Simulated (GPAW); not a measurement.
Planning a run of GPAW 26.7.0 on Be2C (Fm-3m). The input:

```python
import json
import numpy as np
from gpaw.mpi import world
from gpaw import GPAW

calc = GPAW('gs.gpw').fixed_density(kpts={'size': (10, 10, 10), 'gamma': True},
    nbands=31,
    convergence={'bands': 25},
    txt='nscf.txt')
calc.write('full.gpw', mode='all')
res = {}
kpts = calc.get_ibz_k_points()
res['kpts'] = kpts
res['eigenvalues'] = [calc.get_eigenvalues(kpt=k) for k in range(len(kpts))]
res['n_electrons'] = calc.get_number_of_electrons()

if world.rank == 0:
    with open('result.json', 'w') as f:
        json.dump(res, f, default=lambda x: x.tolist())
```

The database entry behind the starting cell differs from later determinations by our own check (0.1 to 0.3 % short, probably kX units), so it need not match the best structure at ambient conditions.

```sh
mpirun -n 4 gpaw python run.py
```

The stored states that it reads are on a 10×10×10 mesh. The structure is cubic, space group Fm-3m (No. 225). The conventional cell has a = 4.330 Å, b = 4.330 Å, c = 4.330 Å, α = 90.00°, β = 90.00°, γ = 90.00°. Nearest to Be lie 4 C at 1.87 Å. C has 8 Be at 1.87 Å nearest. Farther neighbours are not listed.

Estimate wall time and host memory on 4 MPI ranks of AMD EPYC 7R43, shared host.

It took 16 s; on shared hardware allow 7.8 s to 31 s. Peak host memory was 0.66 GiB.

[Paths, hosts, dates, memory and timing lines, banners, echoed tables and standing remarks are left out of the program output.]

[Logs are printed without paths, hosts, clocks, repeated set-up lines and the standing remarks that a program may print on its own settings, such as how far it seeks lower states.]

[Runs of the session that timed out or met a known fault of the program may be left out.]

[Hosts, paths, dates, database ids (printed as entryN), source tags and the programs' standing remarks are cut or masked in the printed files.]
